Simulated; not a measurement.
**C_i (6-fold void) (+2) in a 128-atom cell of C (Fd-3m)**

Wanted: the geometry of C_i (6-fold void) at charge +2 in C (Fd-3m), and the states that it brings. We take a cell of 128 host atoms with 1 C put in.

Method: plane-wave PAW DFT, PBEsol; relaxation and single points of a defect supercell at fixed charge in a uniform background.

## 1. The starting structure

The cell holds 129 atoms: 129 C. Its edges and angles: a = 10.052 Å, b = 10.052 Å, c = 10.052 Å, α = 60.0°, β = 60.0°, γ = 60.0°. It derives from C (space group Fd-3m). Nearest the centre at fractional (0.531, 0.156, 0.656): C129 at 0.00 Å, C72 at 1.47 Å, C71 at 1.47 Å, C77 at 1.47 Å, C79 at 1.47 Å, C78 at 1.47 Å, C70 at 1.47 Å, C46 at 2.31 Å. The cell carries charge +2.

Known beforehand: the electronic dielectric constant, 5.87, and the static one, 5.87, from a response run on this crystal (DFPT, PBEsol) at that run's own cell.

The cell's shortest repeat is 10.1 Å.

Spin is on, and the cell's moment is fixed at 2 μB.

## 2. Relaxing the atoms, PBEsol

Each atom starts 0.05 Å or so off its site in a random direction: a symmetric start keeps its symmetry, and would miss off-centre moves and Jahn–Teller distortions. Forces are taken at one point at (¼, ¼, ¼). The cell holds 2 electrons fewer than the neutral one, with a uniform background that keeps it neutral on the whole. The moment is locked at 2 μB to get this spin state; other moments, where tried, are runs of their own.

File qp2_M2.relax/input.yaml:

```yaml
crystal:
  lattice:
    - [0.0, 1.77688093, 1.77688093]
    - [1.77688093, 0.0, 1.77688093]
    - [1.77688093, 1.77688093, 0.0]
  atoms:
    - { symbol: C, position: [0.0, 0.0, 0.0] }
    - { symbol: C, position: [0.25, 0.25, 0.25] }
  supercell: [4, 4, 4]
  defects:
    - { interstitial: { symbol: C, position: [0.53125, 0.15625, 0.65625] } }
total_charge: 2
basis:
  ecutwfc: 420
  xc_grid: 2
hamiltonian:
  xc: pbesol
  pseudopotentials: { kind: paw, paw: { folder: soft_1 }, xc_functional: pbe }
kpoints:
  mp_grid: { grid: [1, 1, 1], shift: [0.25, 0.25, 0.25] }
magnetization:
  spin_polarized: true
  initial_magnetization: 2
  spin_locking: { lock_magnetization: hard }
scf:
  occupations: { method: fixed }
  max_iter: 60
output:
  forces: true
  charged_corrections: { epsilon: 5.87, static_epsilon: 5.87 }
relax:
  f_tol: 0.02
  max_steps: 80
  random_displacement: { amplitude: 0.05, seed: 7009 }
checkpoint:
  write: "../qp2_M2.relax.run"
  compress: false
  write_wavefunctions: true
  write_every: 100000
```

On the command line:

```bash
$ dft run input.yaml --threads 4 --pin off --max-ram 15073MiB --backend cpu --events-out ev --progress --plain --runs-dir out
```

Numbers of over 12 decimals in the logs are rounded to 6 here.

Log:

```text
[... repeated set-up lines and file paths are left out, and long positions are rounded to six places ...]
Engine: dft, aarch64-unknown-linux-gnu
Pseudopotentials: kind: paw
Pseudopotential: C, paw, valence charge 4, recommended cutoff 420 eV (normal), soft_1/C.paw
Functional definition: PBEsol
  exchange = pbesol_x
  correlation = pbesol_c
Crystal: 129 atoms, lattice volume = 718.100 Å³
Basis set: ecut = 420 eV, 14163 PW (Γ), exchange–correlation on 144×144×144 points (8 copies of the dense FFT grid, shifted against one another)
Bands: 387, of which v1, the nominal top of the filled ones, is band 257 counted from 1 (256 counted from 0)
Symmetry: 1 space group operations
k-points: 1
Non-local potential: C, projectors of the file, l = 0: 2, l = 1: 2, l = 2: 1
PAW form: soft (Blöchl's): semilocal exchange-correlation on the pseudo side does not see the compensation charge
PAW frozen core: C, regenerated for the run's functional, and the local potential with it (the file was generated under x = pbe(κ = 0.804, μ = 0.219515), c = pbe(β = 0.066725))
PAW one-centre angular grid: C, 110 points (default); XC on 64 Gauss nodes
Initial density: superposition of atomic densities (chi_scale 0.1, normalization cell)
Starting moments: Σ|m| = 2 μB on 129 of 129 sites
Initial wavefunctions: pseudopotential atomic-orbital guess
Functional: x = pbesol(κ = 0.804, μ = 0.123457), c = pbesol(β = 0.046)
SCF iter   1: F=—  HF=-31857.465498 eV  |F-HF|=—  |Δ(HF+E_count)|=         —  Δρ=7.08e-2 (↑7.08e-2 ↓7.01e-2)  dr2=1.01e2  dr2_m=1.35e-1  M=2.000 μB ∫|m|=2.000 μB  β_m=0.30  ethr=3.10e-3  ⟨swp⟩=5.0  Hψ=2616  notcnv=0  defer=254
preconditioner: auto → Resta (q_TF=auto, 2.580 Å⁻¹)  ε∞=4.3  [insulator: Δε(μ)=0.049 eV  Ē_g=17.238 eV  n_scr=180 (ndim 8)  ℏωp=31.4 eV  f_vac=0.000  ε∞_Penn≈4.3]
spin=Collinear: Resta preconditioning applied to the charge; magnetization (m = ρ↑ − ρ↓) channel mixes plain (no charge-response kernel on spin).
SCF iter   2: F=—  HF=-31839.124913 eV  |F-HF|=—  |Δ(HF+E_count)|=    1.83e1  Δρ=5.13e-2 (↑5.13e-2 ↓5.08e-2)  dr2=5.34e1  dr2_m=5.72e-2  M=2.000 μB ∫|m|=2.003 μB  β_m=0.65  ethr=3.10e-3  ⟨swp⟩=3.0  Hψ=1308  notcnv=0  defer=256
SCF iter   3: F=—  HF=-31818.345773 eV  |F-HF|=—  |Δ(HF+E_count)|=    2.08e1  Δρ=6.68e-3 (↑3.90e-3 ↓6.68e-3)  dr2=8.20e-1  dr2_m=3.85e-2  M=2.000 μB ∫|m|=2.029 μB  β_m=0.72  ethr=3.10e-3  ⟨swp⟩=3.0  Hψ=1052  notcnv=0  defer=256
SCF iter   4: F=—  HF=-31818.520082 eV  |F-HF|=—  |Δ(HF+E_count)|=   1.74e-1  Δρ=4.37e-3 (↑2.31e-3 ↓4.37e-3)  dr2=5.30e-1  dr2_m=1.44e-2  M=2.000 μB ∫|m|=2.049 μB  β_m=0.65  ethr=1.59e-4  ⟨swp⟩=3.0  Hψ=1323  notcnv=0  defer=256
SCF iter   5: F=—  HF=-31818.477176 eV  |F-HF|=—  |Δ(HF+E_count)|=   4.29e-2  Δρ=2.44e-3 (↑8.58e-4 ↓2.44e-3)  dr2=1.05e-1  dr2_m=7.89e-3  M=2.000 μB ∫|m|=2.050 μB  β_m=0.82  ethr=1.03e-4  ⟨swp⟩=3.0  Hψ=1053  notcnv=0  defer=256
SCF iter   6: F=—  HF=-31818.473555 eV  |F-HF|=—  |Δ(HF+E_count)|=   3.62e-3  Δρ=4.34e-4 (↑2.21e-4 ↓4.34e-4)  dr2=2.11e-3  dr2_m=4.47e-4  M=2.000 μB ∫|m|=2.048 μB  β_m=0.91  ethr=2.05e-5  ⟨swp⟩=3.0  Hψ=1062  notcnv=0  defer=256
SCF iter   7: F=—  HF=-31818.473187 eV  |F-HF|=—  |Δ(HF+E_count)|=   3.68e-4  Δρ=1.06e-4 (↑9.87e-5 ↓1.06e-4)  dr2=3.33e-4  dr2_m=2.03e-5  M=2.000 μB ∫|m|=2.049 μB  β_m=0.82  ethr=4.10e-7  ⟨swp⟩=2.5  Hψ=1050  notcnv=0  defer=256
SCF iter   8: F=—  HF=-31818.473137 eV  |F-HF|=—  |Δ(HF+E_count)|=   4.95e-5  Δρ=4.81e-5 (↑1.65e-5 ↓4.81e-5)  dr2=3.51e-5  dr2_m=4.84e-6  M=2.000 μB ∫|m|=2.049 μB  β_m=0.81  ethr=6.49e-8  ⟨swp⟩=2.0  Hψ=1039  notcnv=0  defer=256
SCF iter   9: F=—  HF=-31818.473135 eV  |F-HF|=—  |Δ(HF+E_count)|=   1.78e-6  Δρ=9.16e-6 (↑5.98e-6 ↓9.16e-6)  dr2=1.08e-6  dr2_m=2.65e-7  M=2.000 μB ∫|m|=2.048 μB  β_m=0.84  ethr=1.95e-9  ⟨swp⟩=3.5  Hψ=1815  notcnv=0
SCF iter  10: F=-31818.473136 eV  HF=-31818.473136 eV  |F-HF|=4.71e-8  |Δ(HF+E_count)|=   6.24e-8  Δρ=1.53e-6 (↑1.53e-6 ↓1.53e-6)  dr2=6.55e-8  dr2_m=4.86e-9  M=2.000 μB ∫|m|=2.048 μB  ethr=2.11e-10  ⟨swp⟩=3.0  Hψ=1309  notcnv=0
SCF 1 converged in 10 iterations: F = -31818.473136 eV  dr2 = 6.55e-8
  greatest PAW one-centre occupation: 0.767 electrons in one spin orbital (limit 2), on the C atom at site 128 (counted from 0), in its partial waves of l = 0
relax step   1: F+E_penalty+E_count = -31818.47313550 eV  Δ(F+E_penalty+E_count) = +0.000e0 eV  max|allowed force component| = 7.809e0 eV/Å  Δτ_max = 0.0000 Å  (10 SCF iters, dr2 threshold 1.00e-5 eV, accepted)
[... the SCF cycles and remarks between the steps are left out from here to the last step ...]
relax step   2: F+E_penalty+E_count = -31825.85272893 eV  Δ(F+E_penalty+E_count) = -7.380e0 eV  max|allowed force component| = 4.393e0 eV/Å  Δτ_max = 0.0615 Å  (9 SCF iters, dr2 threshold 1.00e-4 eV, accepted)
relax step   3: F+E_penalty+E_count = -31829.02634620 eV  Δ(F+E_penalty+E_count) = -3.174e0 eV  max|allowed force component| = 3.377e0 eV/Å  Δτ_max = 0.2000 Å  (7 SCF iters, dr2 threshold 1.00e-4 eV, accepted)
relax step   4: F+E_penalty+E_count = -31830.16149547 eV  Δ(F+E_penalty+E_count) = -1.135e0 eV  max|allowed force component| = 2.888e0 eV/Å  Δτ_max = 0.2000 Å  (7 SCF iters, dr2 threshold 1.00e-4 eV, accepted)
relax step   5: F+E_penalty+E_count = -31831.45660263 eV  Δ(F+E_penalty+E_count) = -1.295e0 eV  max|allowed force component| = 2.037e0 eV/Å  Δτ_max = 0.2000 Å  (7 SCF iters, dr2 threshold 1.00e-4 eV, accepted)
relax step   6: F+E_penalty+E_count = -31832.47443251 eV  Δ(F+E_penalty+E_count) = -1.018e0 eV  max|allowed force component| = 1.636e0 eV/Å  Δτ_max = 0.2000 Å  (8 SCF iters, dr2 threshold 1.00e-4 eV, accepted)
relax step   7: F+E_penalty+E_count = -31832.49535586 eV  Δ(F+E_penalty+E_count) = -2.092e-2 eV  max|allowed force component| = 5.312e0 eV/Å  Δτ_max = 0.1990 Å  (7 SCF iters, dr2 threshold 1.00e-4 eV, accepted)
relax step   8: F+E_penalty+E_count = -31832.81944284 eV  Δ(F+E_penalty+E_count) = -3.241e-1 eV  max|allowed force component| = 5.882e-1 eV/Å  Δτ_max = 0.0960 Å  (6 SCF iters, dr2 threshold 1.00e-4 eV, accepted)
relax step   9: F+E_penalty+E_count = -31832.80866612 eV  Δ(F+E_penalty+E_count) = +1.078e-2 eV  max|allowed force component| = 7.156e-1 eV/Å  Δτ_max = 0.0458 Å  (8 SCF iters, dr2 threshold 2.16e-5 eV, rejected (line search))
relax step  10: F+E_penalty+E_count = -31832.84100764 eV  Δ(F+E_penalty+E_count) = -2.156e-2 eV  max|allowed force component| = 7.873e-2 eV/Å  Δτ_max = 0.0220 Å  (9 SCF iters, accepted)
relax step  11: F+E_penalty+E_count = -31832.84148427 eV  Δ(F+E_penalty+E_count) = -4.766e-4 eV  max|allowed force component| = 3.408e-2 eV/Å  Δτ_max = 0.0029 Å  (8 SCF iters, accepted)
relax step  12: F+E_penalty+E_count = -31832.84167073 eV  Δ(F+E_penalty+E_count) = -1.865e-4 eV  max|allowed force component| = 2.986e-2 eV/Å  Δτ_max = 0.0008 Å  (6 SCF iters, accepted)
SCF iter   1: F=—  HF=-31832.842427 eV  |F-HF|=—  |Δ(HF+E_count)|=         —  Δρ=3.25e-5 (↑2.92e-5 ↓3.25e-5)  dr2=1.50e-5  dr2_m=1.01e-6  M=2.000 μB ∫|m|=2.069 μB  β_m=0.30  ethr=2.63e-8  ⟨swp⟩=4.5  Hψ=1460  notcnv=0  defer=248
SCF iter   2: F=—  HF=-31832.841708 eV  |F-HF|=—  |Δ(HF+E_count)|=   7.19e-4  Δρ=2.23e-5 (↑2.01e-5 ↓2.23e-5)  dr2=6.06e-6  dr2_m=5.58e-7  M=2.000 μB ∫|m|=2.069 μB  β_m=0.58  ethr=2.92e-9  ⟨swp⟩=1.5  Hψ=791  notcnv=0  defer=247
SCF iter   3: F=—  HF=-31832.841706 eV  |F-HF|=—  |Δ(HF+E_count)|=   1.23e-6  Δρ=3.89e-6 (↑3.89e-6 ↓3.63e-6)  dr2=2.65e-7  dr2_m=2.41e-8  M=2.000 μB ∫|m|=2.069 μB  β_m=0.57  ethr=1.18e-9  ⟨swp⟩=2.5  Hψ=1042  notcnv=0  defer=247
iter 4 did not close the SCF: its close was put off for a magnetic moment that had not settled (scf_convergence_deferred on its scf_iter line)
SCF iter   4: F=-31832.841706 eV  HF=-31832.841706 eV  |F-HF|=4.94e-8  |Δ(HF+E_count)|=   9.72e-9  Δρ=3.23e-6 (↑3.23e-6 ↓1.32e-6)  dr2=9.06e-8  dr2_m=2.02e-8  M=2.000 μB ∫|m|=2.069 μB  β_m=0.51  ethr=1.95e-11  ⟨swp⟩=3.5  Hψ=1856  notcnv=0
iter 5 did not close the SCF: its close was put off for a magnetic moment that had not settled (scf_convergence_deferred on its scf_iter line)
SCF iter   5: F=-31832.841706 eV  HF=-31832.841706 eV  |F-HF|=3.41e-9  |Δ(HF+E_count)|=  8.95e-10  Δρ=1.26e-6 (↑1.26e-6 ↓6.71e-7)  dr2=1.10e-8  dr2_m=4.05e-9  M=2.000 μB ∫|m|=2.069 μB  β_m=0.76  ethr=1.76e-11  ⟨swp⟩=2.0  Hψ=1798  notcnv=0
iter 6 did not close the SCF: its close was put off for a magnetic moment that had not settled (scf_convergence_deferred on its scf_iter line)
SCF iter   6: F=-31832.841706 eV  HF=-31832.841706 eV  |F-HF|=1.33e-9  |Δ(HF+E_count)|=   2.36e-9  Δρ=5.93e-7 (↑5.93e-7 ↓1.30e-7)  dr2=2.47e-9  dr2_m=7.38e-10  M=2.000 μB ∫|m|=2.069 μB  β_m=0.88  ethr=2.14e-12  ⟨swp⟩=1.0  Hψ=1824  notcnv=0
SCF iter   7: F=-31832.841706 eV  HF=-31832.841706 eV  |F-HF|=1.89e-10  |Δ(HF+E_count)|=  1.09e-10  Δρ=2.16e-7 (↑2.16e-7 ↓3.02e-8)  dr2=3.42e-10  dr2_m=9.17e-11  M=2.000 μB ∫|m|=2.069 μB  ethr=1.00e-12  ⟨swp⟩=1.0  Hψ=1562  notcnv=0
SCF 13 converged in 7 iterations: F = -31832.841706 eV  dr2 = 3.42e-10
relax step  13: F+E_penalty+E_count = -31832.84170643 eV  Δ(F+E_penalty+E_count) = -3.570e-5 eV  max|allowed force component| = 1.920e-2 eV/Å  Δτ_max = 0.0008 Å  (7 SCF iters, accepted)
NSCF: frozen V_eff on 1 k-points
the band table was solved once a step of the walk had ended and its energy, with any forces and stress, was formed, with the checks that follow a solve (3690 applications of the Hamiltonian). They found nothing against the state; [...]
SCF converged after 7 iterations
Stability checked in part: among states of this total moment the steps that led to this state did not find it unstable. No probe was made; neither looks for a lower state of another moment (fixed_total_moment; see scf.lower_state_search)
Magnetization: 2.0000 μB (258.0000 up, 256.0000 down)
Absolute magnetization: 2.0727 μB (∫|ρ↑−ρ↓|, with the PAW one-centre terms)
Spin contamination: 0.0072 ħ² per cell (⟨S²⟩ above its minimum at these occupations)
Per-site moments (μB) at R_I (Å): [(0.00637044, 0.633044), (0.00520564, 0.633044), (0.00472895, 0.633514), [... 126 left out ...]
Free energy (F): -31832.841706 eV
Harris-Foulkes:  -31832.841706 eV  (|F-HF|=1.89e-10)
Internal energy: -31832.841706 eV  (E = F + TS)
E sigma→0 (E₀):  -31832.841706 eV
Fermi energy:    13.793958 (↑ 14.057984, ↓ 13.328918) eV
--- Per-component energies (eV) ---
  E_band       = 2322.268114
  E_kinetic    = 11608.171766
  E_local      = -7042.379918  (includes V_loc(G=0)·N_el)
  E_nonlocal   = 2966.295068
  E_hartree    = 1682.257749
  E_xc         = -6106.565291
  E_vxc        = -7564.348176  (∫ρ·V_xc dr)
  E_paw        = -12396.177585  (= ΣΔE_a)
  E_vpaw       = -1009.988730  (= ΣTr[D̂ρ^β])
  E_aug_tail   = 0.002607  (compensation charges beyond the density's cutoff)
  E_ewald      = -22547.168066
  E_core_change = 2.721963  (= ΣΔE_core)
  E_smearing   = -0.000000  (= −TS)
  E_closure    = -0.000000  (closes the sum)
  E_deformation_potential = 43.957295  (in the stress; not in F)
  Σ components = -31832.841706   (vs F -31832.841706, Δ=0.00e0)
--- Forces (eV/Å), atoms counted from 1 ---
  atom   1  C     -0.00089324    -0.00029363     0.00082733
  atom   2  C      0.00092297    -0.00052208    -0.00092860
  [... 37 atoms left out ...]
  atom  40  C      0.00021155    -0.00055500    -0.00022184
  [... 5 atoms left out ...]
  atom  46  C     -0.00138918    -0.00178024    -0.00518149
  atom  47  C      0.00055510    -0.00029536     0.00063342
  [... 22 atoms left out ...]
  atom  70  C      0.00085594    -0.00134314     0.00035786
  atom  71  C      0.00112814    -0.00092309     0.00103341
  atom  72  C      0.00048209     0.00018775     0.00027547
  [... 4 atoms left out ...]
  atom  77  C      0.01920241     0.00110155     0.00146013
  atom  78  C     -0.00167400    -0.00123502     0.00459880
  atom  79  C      0.00163278     0.00014340    -0.00333165
  [... 49 atoms left out ...]
  atom 129  C     -0.01446097     0.00420959    -0.00398569
  max |Σ_I F_I| component: 9.15e-6 eV/Å
--- Charged-cell corrections in eV (Makov–Payne, q = +2.000 e, ε = 5.870) ---
  F (periodic)     = -31832.841706  (uncorrected; the corrections below are reported, never added to it)
  E_corr1          = +1.582420  (monopole, q²α_M/2εL)
  F Makov-Payne    = -31831.259287  (F + E_corr1; no measured alignment; for a localised charge, not one spread in a band: unchecked)
  no potential alignment in this run, which stands beside a crystal: run the host's input off dft write-host-input, and read the two finished runs by dft place-levels (neither reads a slab, a wire or a sheet, whose cell leaves a vacuum)
--- Band table (eV) ---
  k-point 0 ↑: bands = ["-8.2199", "-7.3787", "-6.8977", "-6.6624", [... 379 left out ...] "24.5458", "24.5802", "24.5893", "24.6398"]
  k-point 0 ↓: bands = ["-8.1319", "-7.2913", "-6.8272", "-6.6293", [... 379 left out ...] "24.5701", "24.6042", "24.6169", "24.6560"]
--- Relaxed structure (13 steps of the walk, 12 accepted, 0 SCFs on fresh bases) ---
  F+E_penalty+E_count = -31832.84170643 eV   max|allowed force component| = 1.920e-2 eV/Å
  atoms:
    - { symbol: C, position: [-0.000468, 0.000539, 0.001317] }
    - { symbol: C, position: [0.061992, 0.062568, 0.063821] }
    [... 37 atoms left out ...]
    - { symbol: C, position: [0.314130, 0.060432, 0.813277] }
    [... 5 atoms left out ...]
    - { symbol: C, position: [0.291345, 0.322118, 0.556883] }
    - { symbol: C, position: [0.252062, 0.249544, 0.747086] }
    [... 22 atoms left out ...]
    - { symbol: C, position: [0.572702, 0.040056, 0.581659] }
    - { symbol: C, position: [0.502015, -0.011052, 0.762912] }
    - { symbol: C, position: [0.565049, 0.057362, 0.819558] }
    [... 4 atoms left out ...]
    - { symbol: C, position: [0.454990, 0.294871, 0.455488] }
    - { symbol: C, position: [0.580974, 0.305729, 0.572414] }
    - { symbol: C, position: [0.503463, 0.246251, 0.758384] }
    [... 49 atoms left out ...]
    - { symbol: C, position: [0.545514, 0.203734, 0.546027] }
```

It took 7.5 min on 4 threads of Arm Neoverse V1, shared host; peak memory 3.3 GiB; 29 min of CPU time.

The steps of the relaxation:

| step | energy less that of the first step (eV) | largest force component (eV/Å) |
| --- | --- | --- |
| 1 | 0.0000 | 7.8086 |
| 2 | -7.3796 | 4.3927 |
| 3 | -10.5532 | 3.3768 |
| 4 | -11.6884 | 2.8880 |
| 5 | -12.9835 | 2.0371 |
| 6 | -14.0013 | 1.6358 |
| 7 | -14.0222 | 5.3121 |
| 8 | -14.3463 | 0.5882 |
| 9 | -14.3355 | 0.7156 |
| 10 | -14.3679 | 0.0787 |
| 11 | -14.3683 | 0.0341 |
| 12 | -14.3685 | 0.0299 |
| 13 | -14.3686 | 0.0192 |

Relaxation step 9 was tried and not accepted.

The atoms that moved most (Å, from the sites as typed, ahead of the random displacement, the mean shift of all atoms taken out):

| atom | dx | dy | dz | length |
| --- | --- | --- | --- | --- |
| C129 | -0.447 | -0.680 | 0.437 | 0.923 |
| C77 | 0.002 | -0.634 | -0.003 | 0.634 |
| C70 | -0.024 | 0.211 | -0.089 | 0.230 |
| C78 | 0.022 | 0.204 | 0.081 | 0.220 |
| C46 | 0.028 | -0.188 | -0.084 | 0.208 |
| C76 | -0.015 | -0.185 | 0.085 | 0.204 |
| C71 | 0.013 | 0.108 | -0.066 | 0.127 |
| C109 | -0.003 | 0.107 | 0.061 | 0.123 |

The largest force component ends at 0.0192 eV/Å, within the tolerance of 0.02 eV/Å. The energy fell by 14.37 eV, counted from the randomly displaced start.

Neighbours of C129 at the end:

| atom | distance (Å) |
| --- | --- |
| C77 | 1.287 |
| C70 | 1.403 |
| C78 | 1.407 |
| C101 | 2.171 |
| C79 | 2.179 |
| C76 | 2.181 |
| C46 | 2.183 |
| C71 | 2.211 |
| C109 | 2.218 |

Among the bonds that opened: C77–C70 1.54 to 2.19 Å; C77–C78 1.54 to 2.18 Å.

(Continued in part 2 of 2.)

[Logs are printed without paths, hosts, clocks, repeated set-up lines and the standing remarks that a program may print on its own settings, such as how far it seeks lower states.]

[Hosts, paths, dates, database ids (printed as entryN), source tags and the programs' standing remarks are cut or masked in the printed files.]

[A defect's name tells the site on which it was built; relaxed atoms can leave that site.]

[For some hosts the program warned that the k-mesh of the response run may be too coarse for force constants and the static dielectric constant; such warnings are not shown here.]
